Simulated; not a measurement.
# Polarisability and absorbance of two-dimensional Y2CBr2 (model structure)

A sheet has no bulk dielectric constant, so the results for Y2CBr2 (model structure) are given per area. The structure is a model built here, which may or may not match a known phase.

Program: an electronic-structure code. Level of theory: DFT, PBE, plane-wave PAW, default files, scalar-relativistic, independent-particle optical response without local fields. Results are calculated unless marked as measured.

Most raw output is cut from this account.

### 1. Set-up

The cell holds 5 atoms: 2 Y, 2 Br and 1 C. Its edges and angles: a = 3.697 Å, b = 3.697 Å, c = 37.014 Å, α = 90.0°, β = 90.0°, γ = 120.0°. All I replaced by Br in a single layer of Y2CI2. Vacuum lies along c. The height across the vacuum is the one that the program set for its solve, not the one typed.

As a file:

```
Y Br C
1.0
     3.69749    0.00000    0.00000
    -1.84875    3.20212    0.00000
     0.00000    0.00000   37.01362
Y Br C
2 2 1
Direct
  0.66667 0.33333 0.27602
  0.00000 0.00000 0.34347
  0.00000 0.00000 0.22050
  0.66667 0.33333 0.39900
  0.33333 0.66667 0.30975
```

### 2. Relaxation

The structure was built or cut out here, so it is relaxed before any spectrum is computed.

This step: DFT, PBE, plane-wave PAW, default files, scalar-relativistic, relaxation.

Input file input.yaml:

```yaml
crystal:
  lattice:
    - [3.69749243, 0.0, 0.0]
    - [-1.84874622, 3.20212237, 0.0]
    - [0.0, 0.0, 22.92969458]
  atoms:
    - { symbol: "Y", position: [0.66666667, 0.33333333, 0.44555861] }
    - { symbol: "Y", position: [0.0, 0.0, 0.55444139] }
    - { symbol: Br, position: [0.0, 0.0, 0.35593327] }
    - { symbol: Br, position: [0.66666667, 0.33333333, 0.64406673] }
    - { symbol: C, position: [0.33333333, 0.66666667, 0.5] }
  periodic: [true, true, false]
kpoints:
  mp_grid: { grid: [8, 8, 1] }
scf:
  occupations: { method: fermi_dirac, width: 0.05 }
hamiltonian:
  xc: pbe
  pseudopotentials: { kind: paw }
output:
  forces: true
  stress: true
relax:
  f_tol: 0.02
  max_steps: 50
  cell: {}
```

Run with:

```bash
> dft run input.yaml --threads 4 --pin off --max-ram 8192MiB --backend cpu --events-out ev --progress --plain --runs-dir out
```

Run time: 18 s. Hardware: 4 threads of AMD EPYC 7R43, shared host; peak memory 0.85 GiB.

With the open boundary the program solves in a cell lengthened to 37.0 Å along the normal; volumes below are of that cell.

Relaxation path:

| step | energy less that of the first step (eV) | largest force component (eV/Å) | volume (Å³) |
| --- | --- | --- | --- |
| 1 | 0.0000 | 2.1943 | 438.23 |
| 2 | -0.0287 | 2.0067 | 443.58 |
| 3 | -0.2402 | 0.2191 | 456.75 |
| 4 | -0.2486 | 0.0277 | 453.14 |
| 5 | -0.2488 | 0.0114 | 455.71 |
| 6 | -0.2490 | 0.0003 | 455.07 |
| 7* | -0.2505 | 0.0003 | 455.07 |

Relaxation steps marked * repeat the geometry before them on a plane-wave basis chosen anew for their cell, so energy and pressure can jump there.

Forces are held to the 12 operations that the run works with; a distortion that breaks them can't arise in this run.

| cell as run | before | after | change |
| --- | --- | --- | --- |
| a (Å) | 3.697 | 3.768 | +1.9 % |
| b (Å) | 3.697 | 3.768 | +1.9 % |

The atoms that moved most (Å, along periodic axes as changes of fractional coordinates times the final cell, across vacuum about the mean position):

| atom | dx | dy | dz | length |
| --- | --- | --- | --- | --- |
| Y1 | 0.000 | 0.000 | -0.085 | 0.085 |
| Y2 | 0.000 | 0.000 | 0.085 | 0.085 |
| Br3 | 0.000 | 0.000 | 0.038 | 0.038 |
| Br4 | 0.000 | 0.000 | -0.038 | 0.038 |

Final coordinates:

```cif
data_structure
_symmetry_space_group_name_H-M 'P 1'
_symmetry_Int_Tables_number 1
_cell_length_a 3.7679
_cell_length_b 3.7679
_cell_length_c 37.0136
_cell_angle_alpha 90.000
_cell_angle_beta 90.000
_cell_angle_gamma 120.000
_cell_volume 455.07
loop_
_atom_site_label
_atom_site_type_symbol
_atom_site_fract_x
_atom_site_fract_y
_atom_site_fract_z
_atom_site_occupancy
Y1 Y 0.66667 0.33333 0.27372 1
Y2 Y 0.00000 0.00000 0.34577 1
Br3 Br 0.00000 0.00000 0.22151 1
Br4 Br 0.66667 0.33333 0.39798 1
C5 C 0.33333 0.66667 0.30975 1
```

The relaxation ends with a largest force component of 2.6e-4 eV/Å.

### 3. Ground state and bands

First the ground state: is it a metal or has it a gap?

This step: DFT, PBE, plane-wave PAW, default files, scalar-relativistic, ground state.

The cell differs from the one that the last finished run ended in (c 37.014 → 21.530 Å).

Input file input.yaml:

```yaml
crystal:
  lattice:
    - [3.7678635769, 2.9e-09, 0.0]
    - [-1.883931791, 3.2630655741, 0.0]
    - [0.0, 0.0, 21.53]
  atoms:
    - { symbol: "Y", position: [0.6666666667, 0.3333333333, 0.438067947] }
    - { symbol: "Y", position: [0.0, 0.0, 0.561932053] }
    - { symbol: Br, position: [0.0, 0.0, 0.3483127694] }
    - { symbol: Br, position: [0.6666666667, 0.3333333333, 0.6516872306] }
    - { symbol: C, position: [0.3333333333, 0.6666666667, 0.5] }
kpoints:
  mp_grid: { grid: [8, 8, 1] }
  band_path:
    path:
      - [0.0, 0.0, 0.0]
      - [0.5, 0.0, 0.0]
      - [0.33333333, 0.33333333, 0.0]
      - [0.0, 0.0, 0.0]
    npoints: 20
scf:
  occupations: { method: fermi_dirac, width: 0.05 }
  n_extra_bands: 9
hamiltonian:
  xc: pbe
  pseudopotentials: { kind: paw }
output:
  forces: true
  stress: true
  populations: true
  write_bands: true
  write_density: true
  write_potential: true
  elf: true
  volumetric_format: npy
```

Elapsed: 4.6 s, on 4 threads; peak memory 0.7 GiB.

Read-outs, printed or worked out from the files:

| Item | Value |
| --- | --- |
| free energy | -13521.2934 eV |
| Fermi energy | 0.5608 eV |
| gap by band count | 0.8992 eV |
| electrons | 40 |
| symmetry operations | 12 |
| gap on the path | 0.8992 eV |
| least direct gap on the path | 0.9510 eV |

There is a gap, 0.90 eV on the path, so no carriers' term is needed.

The electronic bands at the labelled points (eV, zero at the Fermi level; v1 is the highest filled band, c1 the lowest empty one):

| point | v4 | v3 | v2 | v1 | c1 | c2 | c3 | c4 |
| --- | --- | --- | --- | --- | --- | --- | --- | --- |
| Γ | -2.23 | -1.33 | -0.47 | -0.47 | 2.39 | 2.39 | 2.65 | 3.44 |
| halfway | -2.51 | -1.21 | -1.09 | -0.58 | 1.18 | 3.03 | 3.35 | 3.81 |
| M | -2.74 | -1.74 | -0.74 | -0.52 | 0.43 | 3.67 | 4.57 | 4.81 |
| halfway | -3.20 | -1.65 | -1.00 | -0.71 | 1.31 | 3.66 | 4.00 | 4.20 |
| K | -3.39 | -1.42 | -1.42 | -0.67 | 2.74 | 2.98 | 2.98 | 4.37 |
| halfway | -2.72 | -1.29 | -1.04 | -0.79 | 1.61 | 2.28 | 3.79 | 4.23 |
| Γ | -2.23 | -1.33 | -0.47 | -0.47 | 2.39 | 2.39 | 2.65 | 3.44 |

Electrostatic potential energy in the ca plane at fractional y = 0.000, with atoms of Y and Br within 0.2 Å of it. With pseudopotentials it is smooth inside the atoms' cores, unlike the true potential.

Ten even steps from '0' (-56 eV) to '9' (6 eV), each cell a mean:
```
99999999999999999600017999999730003789999999
99999999999999999852268999999863236899999999
99999999999999999988889988999987678899999999
99999999999999999999999888899999889999999999
99999999999999999999998877899999999998899999
99999999999999999999998887899999999998999999
99999999999999999999999888899998888999999999
99999999999999999975689999999875457899999999
99999999999999999720038999999851014799999999
99999999999999999500007999999730002789999999
```
Atoms in or near the plane, at fractional coordinates: Y at (0.56, 0.00), Br at (0.35, 0.00).

ELF in the ca plane at fractional y = 0.000, with atoms of Y and Br within 0.2 Å of it. It is the smooth field of the valence electrons, not physical close to the nuclei.

Ten even steps from '0' (0.00) to '9' (0.89), each cell a mean:
```
00000000000001369961179621110289788300000000
00000000000001258998898410122148996112211000
00000000000000136899985100135322431246653100
00000000000000001345541011136752101578876410
00000000000000000001100022137875213689987520
00000000000000000122210012137763102689987420
00000000000000024678863101136531111367765310
00000000000000247999997300133225773124432100
00000000000001368984588621121169998201100000
00000000000001479950069731110388589400000000
```
Atoms in or near the plane, at fractional coordinates: Y at (0.56, 0.00), Br at (0.35, 0.00).

### 4. Spectrum

With the density converged, the vertical transitions are summed over the zone.

This step: DFT, PBE, plane-wave PAW, default files, scalar-relativistic, independent-particle optical response without local fields.

input.yaml, the sections that differ from step 3:

```yaml
kpoints:
  mp_grid: { grid: [8, 8, 1] }
scf:
  occupations: { method: fixed }
output:
  optics:
    e_range: [0, 12]
    de: 0.05
    sigma: 0.05
    nscf_kmesh: { grid: [12, 12, 1] }
    bands: { spectra_wanted_up_to: 12 }
# crystal, hamiltonian: as in step 3
```

It took 32 s on 4 threads; peak memory 1.2 GiB.

This step gave:

| Property | Result |
| --- | --- |
| static polarisability along x | 6.925 Å |
| onset (0.5 % absorbance, or the direct gap if higher) | 0.9511 eV |
| strongest absorbance peak | 6.480 eV |
| peak absorbance | 28.25 % |
| least direct gap on the mesh | 0.9511 eV |
| bands summed | 64 |
| spectra valid up to | 16.77 eV |
| program's estimate of the k-sum error in Im epsilon | 0.08 % |
| electrons in the f-sum | 33.18 |

The absorbance of the free sheet, E ∥ x or y has structure finer than the step of the table below, so its rows give means over 0.5 eV, whole bins alone (the curve runs from 0 to 12 eV). Peaks (eV: height): 1.05: 5.97, 4.95: 17.0, 5.90: 18.9, 6.50: 28.0, 9.50: 18.1, 10.25: 18.1, 11.40: 13.1.

Absorbance of the free sheet, E ∥ x or y against photon energy; means over each step:

| photon energy (eV) | absorbance of the free sheet, E ∥ x or y (%) |
| --- | --- |
| 0.5 | 0 |
| 1.0 | 3.47 |
| 1.5 | 4.52 |
| 2.0 | 4.17 |
| 2.5 | 4.54 |
| 3.0 | 3.12 |
| 3.5 | 2.65 |
| 4.0 | 3.15 |
| 4.5 | 6.93 |
| 5.0 | 12.3 |
| 5.5 | 13.7 |
| 6.0 | 15.3 |
| 6.5 | 22.5 |
| 7.0 | 21.1 |
| 7.5 | 15.2 |
| 8.0 | 10.8 |
| 8.5 | 12.0 |
| 9.0 | 12.7 |
| 9.5 | 15.1 |
| 10.0 | 14.9 |
| 10.5 | 14.6 |
| 11.0 | 11.2 |
| 11.5 | 11.7 |

The Im polarisability per area, E ∥ x or y has structure finer than the step of the table below, so its rows give means over 0.25 eV, whole bins alone (the curve runs from 0 to 12 eV). Peaks (eV: height): 1.000: 9.70, 4.300: 3.46, 4.950: 6.58, 5.900: 6.31, 6.500: 9.79, 9.500: 3.71, 10.250: 3.42.

The Im polarisability per area, E ∥ x or y by photon energy; means over each step:

| photon energy (eV) | Im polarisability per area, E ∥ x or y (Å) |
| --- | --- |
| 0.50 | 0 |
| 0.75 | 0.0468 |
| 1.00 | 6.75 |
| 1.25 | 7.01 |
| 1.50 | 4.93 |
| 1.75 | 3.78 |
| 2.00 | 3.22 |
| 2.25 | 3.77 |
| 2.50 | 2.98 |
| 2.75 | 2.30 |
| 3.00 | 1.71 |
| 3.25 | 1.22 |
| 3.50 | 1.23 |
| 3.75 | 1.12 |
| 4.00 | 1.06 |
| 4.25 | 2.58 |
| 4.50 | 2.36 |
| 4.75 | 3.24 |
| 5.00 | 5.09 |
| 5.25 | 3.93 |
| 5.50 | 4.69 |
| 5.75 | 5.15 |
| 6.00 | 4.82 |
| 6.25 | 4.85 |
| 6.50 | 8.45 |
| 6.75 | 6.50 |
| 7.00 | 6.40 |
| 7.25 | 5.13 |
| 7.50 | 3.63 |
| 7.75 | 3.03 |
| 8.00 | 2.36 |
| 8.25 | 2.16 |
| 8.50 | 2.56 |
| 8.75 | 2.66 |
| 9.00 | 2.58 |
| 9.25 | 2.60 |
| 9.50 | 3.30 |
| 9.75 | 2.47 |
| 10.00 | 2.76 |
| 10.25 | 3.12 |
| 10.50 | 2.58 |
| 10.75 | 2.21 |
| 11.00 | 1.71 |
| 11.25 | 1.75 |
| 11.50 | 1.81 |
| 11.75 | 1.81 |

Re polarisability per area, E ∥ x or y against photon energy:

photon energy (eV), Re polarisability per area, E ∥ x or y (Å) and a bar from the least value:
```
     0.00        6.9 ###################
     0.25        7.1 ####################
     0.50        7.6 #####################
     0.75        9.2 ########################
     1.00       11.9 ##############################
     1.25        4.3 ##############
     1.50        3.0 ###########
     1.75        2.9 ##########
     2.00        3.0 ###########
     2.25        2.8 ##########
     2.50        1.9 ########
     2.75        2.2 #########
     3.00        2.5 ##########
     3.25        2.9 ###########
     3.50        3.0 ###########
     3.75        3.5 ############
     4.00        4.2 #############
     4.25        5.6 ################
     4.50        4.6 ##############
     4.75        5.7 #################
     5.00        2.3 #########
     5.25        3.8 ############
     5.50        3.3 ###########
     5.75        3.1 ###########
     6.00        1.4 #######
     6.25        3.9 #############
     6.50        1.1 #######
     6.75       -0.4 ###
     7.00       -0.5 ###
     7.25       -1.9 
     7.50       -1.9 
     7.75       -1.7 
     8.00       -1.3 #
     8.25       -0.5 ###
     8.50       -0.2 ####
     8.75       -0.5 ###
     9.00       -0.4 ###
     9.25        0.0 ####
     9.50       -0.7 ###
     9.75       -0.9 ##
    10.00       -0.5 ###
    10.25       -1.0 ##
    10.50       -1.6 #
    10.75       -1.1 ##
    11.00       -1.4 #
    11.25       -0.7 ###
    11.50       -1.2 ##
    11.75       -0.8 ###
    12.00       -0.8 ##
```

### 5. Static response with local fields

A static field by perturbation theory: the induced potential is included, and the Born charges come with it.

This step: DFT, PBE, plane-wave PAW, default files, scalar-relativistic, static field response by perturbation theory with local fields.

input.yaml, the sections that differ from step 4:

```yaml
crystal:
  lattice:
    - [3.7678635769, 2.9e-09, 0.0]
    - [-1.883931791, 3.2630655741, 0.0]
    - [0.0, 0.0, 21.53]
  atoms:
    - { symbol: "Y", position: [0.6666666667, 0.3333333333, 0.438067947] }
    - { symbol: "Y", position: [0.0, 0.0, 0.561932053] }
    - { symbol: Br, position: [0.0, 0.0, 0.3483127694] }
    - { symbol: Br, position: [0.6666666667, 0.3333333333, 0.6516872306] }
    - { symbol: C, position: [0.3333333333, 0.6666666667, 0.5] }
  periodic: [true, true, false]
dielectric: {}
# kpoints, scf, hamiltonian: as in step 4
# output: removed
```

The job ended after 1.8 min (4 threads; peak memory 1.8 GiB).

Numbers from this step:

| Property | Result |
| --- | --- |
| static polarisability along x | 6.479 Å |

Polarisability per area with local fields (Å):

```
6.48 0.00 0.00
0.00 6.48 0.00
0.00 0.00 0.62
```

Diagonal elements. Born, by row:

| atom | Z*xx (e) | Z*yy (e) | Z*zz (e) |
| --- | --- | --- | --- |
| Y1 | 4.433 | 4.433 | 0.412 |
| Y2 | 4.433 | 4.433 | 0.412 |
| Br3 | -1.55 | -1.55 | -0.216 |
| Br4 | -1.55 | -1.55 | -0.216 |
| C5 | -5.767 | -5.767 | -0.392 |

The principal values of the polarisability per area with local fields are 0.62, 6.48 and 6.48 Å.

### 6. Summary of results

| Item | Value |
| --- | --- |
| gap on the path | 0.899 eV |
| least direct gap on the path | 0.951 eV |
| static polarisability along x | 6.92 Å |
| onset (0.5 % absorbance, or the direct gap if higher) | 0.951 eV |
| strongest absorbance peak | 6.48 eV |
| peak absorbance | 28.2 % |
| static polarisability along x (static response with local fields) | 6.48 Å |

**Reading.** At this level (PBE, independent particles) the Y2CBr2 sheet has a static in-plane polarisability of 6.92 Å (6.48 Å with local fields) and absorbs 5.2 % of green light at normal incidence. The gap is indirect (0.90 eV), so absorption without phonons can begin only at the direct gap of 0.95 eV. Lines 0.05 eV wide carry a tail of absorption under the direct gap, past the threshold already at 0.90 eV. In the base run the highest peak of the absorbance is 28.2 % of normally incident light, at 6.48 eV (E ∥ x, up to 12 eV). With local fields and the functional's kernel the static response is 6.48 against 6.92 for independent particles (-6 %). In the base spectrum excitons and phonon-assisted transitions are missing, and so are local fields; PBE gaps are as a rule too small, which pulls the onset down and the polarisability up. In the base run ε includes the program's bounded estimate of what the bands above those summed add. In the base run the cell is 21.5 Å high, and the in-plane polarisability is (ε − 1) times that height over 4π; a run in another cell uses its own height.

[Logs are printed without paths, hosts, clocks, repeated set-up lines and the standing remarks that a program may print on its own settings, such as how far it seeks lower states.]

[Hosts, paths, dates, database ids (printed as entryN), source tags and the programs' standing remarks are cut or masked in the printed files.]
